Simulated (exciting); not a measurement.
# Core excitons at the F K edge of WOF4, part 2 of 2

How far do the exchange and direct terms reshape the F K edge of WOF4?

exciting sodium; X-ray absorption, core-level Bethe-Salpeter equation, exchange and statically screened direct term, Tamm-Dancoff, all-electron LAPW+lo LDA.

So far. Step 4 (Screening, kernels and BSE for F atom 2): Maxima (height): -3.4 eV (1.00), 0.2 eV (1.00), 6.7 eV (0.59), 8.1 eV (0.57) and 19.7 eV (0.30). Step 5 (Independent particles): Maxima (height): 0.2 eV (0.93), 4.9 eV (0.64), 12.4 eV (0.60), 14.5 eV (0.45) and 21.6 eV (0.38). The spectrum differs from the singlet run by 68 % r.m.s. Moving the earlier curve by +4.1 eV leaves 33 %. The highest maximum lies at 0.2 eV (0.93), against -3.4 eV (1.00).

## Step 6: Exchange alone

Level of this step: X-ray absorption, core-level Bethe-Salpeter equation with exchange (local fields) alone, Tamm-Dancoff, all-electron LAPW+lo LDA (exciting).

input.xml

```
<input>
  <title>WOF4</title>
  <structure speciespath="." autormt="false" epslat="1.0e-5">
    <crystal>
      <basevect>-6.1664571568 6.1664571568 3.7275609550</basevect>
      <basevect>6.1664571568 -6.1664571568 3.7275609550</basevect>
      <basevect>6.1664571568 6.1664571568 -3.7275609550</basevect>
    </crystal>
    <species speciesfile="W.xml" rmt="1.841">
      <atom coord="0.9985831700 0.9985831700 0.0000000000"/>
    </species>
    <species speciesfile="F.xml" rmt="1.568">
      <atom coord="0.8077064500 0.1604806800 0.8166953400"/>
      <atom coord="0.1604806800 0.3437853400 0.3527742300"/>
      <atom coord="0.9910111100 0.8077064500 0.6472257700"/>
      <atom coord="0.3437853400 0.9910111100 0.1833046600"/>
    </species>
    <species speciesfile="O.xml" rmt="1.335">
      <atom coord="0.5593402600 0.5593402600 0.0000000000"/>
    </species>
  </structure>
  <groundstate do="skip" xctype="LDA_PW" ngridk="4 4 3" rgkmax="7" gmaxvr="14" nempty="8" swidth="0.001" maxscl="100" epsengy="1e-5"/>
  <xs xstype="BSE" ngridk="3 3 3" ngridq="3 3 3" vkloff="0.097 0.273 0.493" rgkmax="7" nempty="39" gqmax="3" lmaxapwwf="5" lmaxemat="2" broad="0.01654" tevout="true">
    <energywindow intv="23.529 25.146" points="439"/>
    <screening screentype="full" nempty="62"/>
    <BSE xas="true" xasspecies="2" xasatom="1" xasedge="K" bsetype="RPA" nstlxas="1 35"/>
    <qpointset>
      <qpoint>0 0 0</qpoint>
    </qpointset>
    <plan>
      <doonly task="bse"/>
    </plan>
  </xs>
</input>
```

Command:

```console
> OMP_NUM_THREADS=4 exciting
```

Numbers of over 12 decimals in the logs are rounded to 6 here.

The log of the run:

```text
| EXCITING SODIUM started for task bse ( 445)                                  =
Info(bselauncher): Init time:    1.700421
Info(bselauncher): Setting up and diagonalizing BSE Hamiltonian.
Info(bselauncher): Using momentum transfer vectors from list :   1 to  1
Info(bselauncher): Distributing qmt-points over   1 processes.
Info(bselauncher): BSE type: RPA
Info(bselauncher): Momentum transfer list index: iqmt=  1
Info(bselauncher): Momentum transfer: vqmtl=   0.000   0.000   0.000
Info(bse): Inspecting occupations...
Info(setranges_modxs): Number of non-reduced k-points:       27
[...]
Info(setup_bse_block): Setting up RR part of hamiltonian
Info(setup_bse_block): Using RPA approximation
Info(bse): Diagonalizing RR Hamiltonian (TDA)
Info(bse): Invoking Lapack routine ZHEEVR
      1890 eigen solutions found in the interval:
         i1=       1 i2=    1890
Info(bse): Writing excition energies and oscillator strengths to text file.
Info(makespectrum_dist): Making spectrum using formula for coupling with time reversed AR basis.
Info(makespectrum_dist): Using formalism for vanishing momentum transfer.
Info(writederived): Writing quantities derived from the macroscopic dielectric function.
Info(bselauncher): Spectrum finished for iqmt=  1
Info(bselauncher): All done for BSE type RPA
```

Elapsed: 10 s, on 4 threads of Arm Neoverse V2, shared host.

Maxima (height): 0.2 eV (0.92), 4.9 eV (0.63), 12.5 eV (0.60), 14.5 eV (0.46) and 21.6 eV (0.38). The spectrum differs from the independent-particle run by 2 % r.m.s.

## Step 7: Direct term alone

input.xml, as its differences from that of step 6:

```diff
@@ -25,3 +25,3 @@
     <screening screentype="full" nempty="62"/>
-    <BSE xas="true" xasspecies="2" xasatom="1" xasedge="K" bsetype="RPA" nstlxas="1 35"/>
+    <BSE xas="true" xasspecies="2" xasatom="1" xasedge="K" bsetype="triplet" nstlxas="1 35"/>
     <qpointset>
```

Command:

```console
> OMP_NUM_THREADS=4 exciting
```

The log of the run:

```text
| EXCITING SODIUM started for task bse ( 445)                                  =
Info(bselauncher): Init time:    1.595430
Info(bselauncher): Setting up and diagonalizing BSE Hamiltonian.
Info(bselauncher): Using momentum transfer vectors from list :   1 to  1
Info(bselauncher): Distributing qmt-points over   1 processes.
Info(bselauncher): BSE type: triplet
Info(bselauncher): Momentum transfer list index: iqmt=  1
Info(bselauncher): Momentum transfer: vqmtl=   0.000   0.000   0.000
Info(bse): Inspecting occupations...
[...]
Info(setup_bse_block): Setting up RR part of hamiltonian
Info(setup_bse_block): Triplet spin state
Info(bse): Diagonalizing RR Hamiltonian (TDA)
Info(bse): Invoking Lapack routine ZHEEVR
      1890 eigen solutions found in the interval:
         i1=       1 i2=    1890
Info(bse): Writing excition energies and oscillator strengths to text file.
Info(makespectrum_dist): Making spectrum using formula for coupling with time reversed AR basis.
Info(makespectrum_dist): Using formalism for vanishing momentum transfer.
Info(writederived): Writing quantities derived from the macroscopic dielectric function.
Info(bselauncher): Spectrum finished for iqmt=  1
Info(bselauncher): All done for BSE type triplet
```

It took 12 s on 4 threads.

Maxima (height): -3.4 eV (1.01), 0.2 eV (1.02), 6.7 eV (0.59), 8.1 eV (0.56) and 19.7 eV (0.29). The spectrum differs from the singlet run by 3 % r.m.s. The highest maximum lies at 0.2 eV (1.02), against -3.4 eV (1.00).

## Step 8: The levels of theory side by side

```csv
level,curve passes 0.15 (eV),highest maximum (eV),its height
IP,-0.9,0.2,0.93
RPA,-0.9,0.2,0.92
direct only,-5.1,0.2,1.02
singlet,-5.0,-3.4,1.00
```

```csv
E (eV),IP,RPA,direct only,singlet
-8.0,0.01,0.01,0.02,0.02
-7.0,0.01,0.01,0.03,0.03
-6.0,0.01,0.01,0.06,0.06
-5.0,0.01,0.01,0.17,0.16
-4.0,0.02,0.02,0.92,0.89
-3.0,0.03,0.03,0.65,0.68
-2.0,0.05,0.05,0.17,0.17
-1.0,0.14,0.13,0.19,0.19
0.0,0.79,0.76,0.85,0.78
1.0,0.41,0.42,0.40,0.42
2.0,0.17,0.17,0.15,0.15
3.0,0.14,0.14,0.16,0.16
4.0,0.26,0.25,0.26,0.25
5.0,0.62,0.62,0.29,0.28
6.0,0.32,0.33,0.48,0.48
7.0,0.21,0.21,0.55,0.55
8.0,0.33,0.33,0.56,0.57
9.0,0.38,0.38,0.52,0.52
10.0,0.44,0.44,0.42,0.43
11.0,0.51,0.50,0.35,0.35
12.0,0.58,0.58,0.27,0.27
13.0,0.51,0.52,0.24,0.25
14.0,0.43,0.43,0.17,0.17
15.0,0.40,0.41,0.14,0.14
16.0,0.25,0.25,0.13,0.13
17.0,0.20,0.20,0.12,0.12
18.0,0.14,0.14,0.19,0.19
19.0,0.19,0.19,0.24,0.24
20.0,0.24,0.24,0.28,0.28
21.0,0.32,0.32,0.17,0.17
22.0,0.37,0.37,0.14,0.14
23.0,0.30,0.30,0.11,0.11
24.0,0.20,0.20,0.10,0.10
25.0,0.16,0.17,0.12,0.12
```

## Step 9: Summary of results

```
absorber and edge   : F K, atom 2
surroundings        : 1 W at 1.86 Å (terminal, site symmetry 1)
first bright state  : -3.93 eV from the Kohn–Sham onset, on this mesh
highest maximum     : -3.4 eV
cost of the BSE run : 21 min on 4 MPI ranks of Arm Neoverse V2, shared host; the last task ran on as many threads
```

What this shows: Is a core exciton bound? Yes on this mesh: the first bright state (over 5 % of the brightest) lies at -3.93 eV from the Kohn–Sham onset. Exchange alone changes the independent-particle spectrum by 2.0 % r.m.s. Leaving exchange out of the full kernel changes the spectrum by 3 % r.m.s. With 27 k points the binding energies are rough, and fine structure above the first lines is partly noise of the mesh. Exchange and the short-range direct term aren't converged in the kernel cutoff. The zero comes from the unshifted 4×4×3 ground-state mesh; it is exact only where the band minimum lies on that mesh. The Kohn–Sham onset, 652 eV, is no photon energy: the scale needs a rigid shift. Bands and screening come from semilocal DFT, whose small gap overscreens. Vibrations and energy-dependent lifetimes are left out. The structure is a Materials Project entry, computed there, and may be a hypothetical form.

[Banner, clock and machine lines of the logs are left out without a mark of their own.]

[Logs are printed without paths, hosts, clocks, repeated set-up lines and the standing remarks that a program may print on its own settings, such as how far it seeks lower states.]

[Hosts, paths, dates, database ids (printed as entryN), source tags and the programs' standing remarks are cut or masked in the printed files.]
